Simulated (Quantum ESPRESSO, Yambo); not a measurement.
An input for Yambo 5.3.0 (RbCl (Pm-3m)):

```
HF_and_locXC
gw0
dyson
ppa
em1d
rim_cut
RandQpts= 1000000
RandGvec= 1 RL
EXXRLvcs= 48 Ry
VXCRLvcs= 192 Ry
Chimod= "HARTREE"
% BndsRnXp
 1 | 97 |
%
NGsBlkXp= 9 Ry
% LongDrXp
 1 | 1 | 1 |
%
% GbndRnge
 1 | 97 |
%
DysSolver= "n"
ExtendOut
PPAPntXp= 27.21138 eV
% QPkrange
 1 | 10 | 3 | 12 |
%
GfnQPdb= "E < ./gw2_fix/ndb.QP"
```

```sh
OMP_NUM_THREADS=1 mpirun -n 4 yambo -F gw3.in -J gw3,gw1_W -C gw3 > gw3.log
```

The stored states that it reads are on a 4×4×4 mesh. Symmetry: Pm-3m, No. 221, cubic system. The conventional cell has a = 3.936 Å, b = 3.936 Å, c = 3.936 Å, α = 90.00°, β = 90.00°, γ = 90.00°. Rb has 8 Cl at 3.41 Å nearest. Cl has 8 Rb at 3.41 Å nearest. Farther neighbours and most contacts between anions are not listed.

Estimate wall time and host memory on 4 MPI ranks of Arm Neoverse V1, shared host.

It took 4 min; on shared hardware allow 2 min to 7.9 min. Peak host memory was 1.3 GiB.

The screening grows as filled bands × empty bands × pairs of k points, times the square of the screening basis for the matrix.

[Paths, hosts, dates, memory and timing lines, banners, echoed tables and standing remarks are left out of the program output.]

[Logs are printed without paths, hosts, clocks, repeated set-up lines and the standing remarks that a program may print on its own settings, such as how far it seeks lower states.]

[Runs of the session that timed out or met a known fault of the program may be left out.]

[Hosts, paths, dates, database ids (printed as entryN), source tags and the programs' standing remarks are cut or masked in the printed files.]

[This study's Quantum ESPRESSO runs used version 7.5.]
